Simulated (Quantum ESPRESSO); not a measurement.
Records of electronic-structure calculations.

```cif
data_ca2si
_symmetry_space_group_name_H-M 'Fm-3m'
_symmetry_Int_Tables_number 225
_cell_length_a 6.9990
_cell_length_b 6.9990
_cell_length_c 6.9990
_cell_angle_alpha 90.000
_cell_angle_beta 90.000
_cell_angle_gamma 90.000
_cell_volume 342.85
loop_
_atom_site_label
_atom_site_type_symbol
_atom_site_symmetry_multiplicity
_atom_site_Wyckoff_symbol
_atom_site_fract_x
_atom_site_fract_y
_atom_site_fract_z
_atom_site_occupancy
Ca1 Ca 8 c 0.25000 0.25000 0.75000 1
Si1 Si 4 a 0.00000 0.00000 0.00000 1
_calc_subject 'Ca2Si (Fm-3m): zone-centre phonons'
_calc_method 'DFT LDA, scalar-relativistic, plane waves, PseudoDojo norm-conserving pseudopotentials'
_calc_program 'Quantum ESPRESSO 7.5'
_calc_settings_of_one_run 'cutoff 79 Ry, 8×8×8 k-mesh, fixed occupations, response threshold 1.00e-18, field response on, q point (0, 0, 0)'
_calc_notes 'The field response is not converged in its k mesh. ε∞, the Born charges and what follows from them are probably not converged in the k mesh. These are harmonic frequencies at zero temperature: anharmonic shifts and linewidths and thermal expansion are left out. The structure comes from a database and need not be the phase that is stable at ambient conditions.'
_calc_space_group_after_relaxation 'Fm-3m'
_calc_volume_per_atom '28.6 Å³'
_calc_gap_on_the_k_mesh '0.401 eV'
_calc_highest_optical_zone_centre_mode_no_lo_to_term '228.4 cm⁻¹'
_calc_lowest_optical_zone_centre_mode '195.4 cm⁻¹'
_calc_highest_mode_moved_by_the_lo_to_term_probably_not_converged_in_the_k_mesh '283.7 cm⁻¹'
_calc_mean_high_frequency_dielectric_constant_probably_not_converged_in_the_k_mesh '15.3'
_calc_largest_born_charge_in_size_third_of_the_trace_probably_not_converged_in_the_k_mesh '3.97 e'
_calc_mean_static_dielectric_constant_probably_not_converged_in_the_k_mesh '23.6'
_calc_imaginary_optical_modes_at_the_zone_centre_no_q_mesh_in_this_session 'none'
```

Wall times in the study that this comes from, which may hold more runs than are used here (LDA, Ca2Si, 3 atoms), on shared hosts:

| program | run | k-mesh | cutoff | hardware | runs | wall time |
| --- | --- | --- | --- | --- | --- | --- |
| Quantum ESPRESSO's pw.x | SCF | 4×4×4 | 79 Ry | 4 MPI ranks of Intel Xeon Platinum 8488C (Sapphire Rapids) | 1 | 6.1 s |
| Quantum ESPRESSO's pw.x | cell relaxation | 8×8×8 | 95 Ry | 4 MPI ranks of Intel Xeon Platinum 8488C (Sapphire Rapids) | 1 | 1.9 min |
| Quantum ESPRESSO's pw.x | SCF | 8×8×8 | 79 Ry | 4 MPI ranks of Intel Xeon Platinum 8488C (Sapphire Rapids) | 5 | 19 to 20 s each |
| Quantum ESPRESSO's ph.x | phonons by linear response | 8×8×8 | 79 Ry | 4 MPI ranks of Intel Xeon Platinum 8488C (Sapphire Rapids) | 5 | 6.1 to 6.5 min each |
| Quantum ESPRESSO's dynmat.x | zone-centre modes, IR and Raman | 8×8×8 | 79 Ry | 1 thread of Intel Xeon Platinum 8488C (Sapphire Rapids) | 3 | 0.62 to 0.67 s each |
| Quantum ESPRESSO's dynmat.x | zone-centre modes, IR and Raman (altered settings) | 8×8×8 | 79 Ry | 1 thread of Intel Xeon Platinum 8488C (Sapphire Rapids) | 1 | 0.64 s |

Each time is that of one step. Some steps read the files of earlier runs, which need not all be listed here.

[Host names and launcher messages were left out of these logs when they were recorded.]

[Logs are printed without paths, hosts, clocks, repeated set-up lines and the standing remarks that a program may print on its own settings, such as how far it seeks lower states.]

[Hosts, paths, dates, database ids (printed as entryN), source tags and the programs' standing remarks are cut or masked in the printed files.]
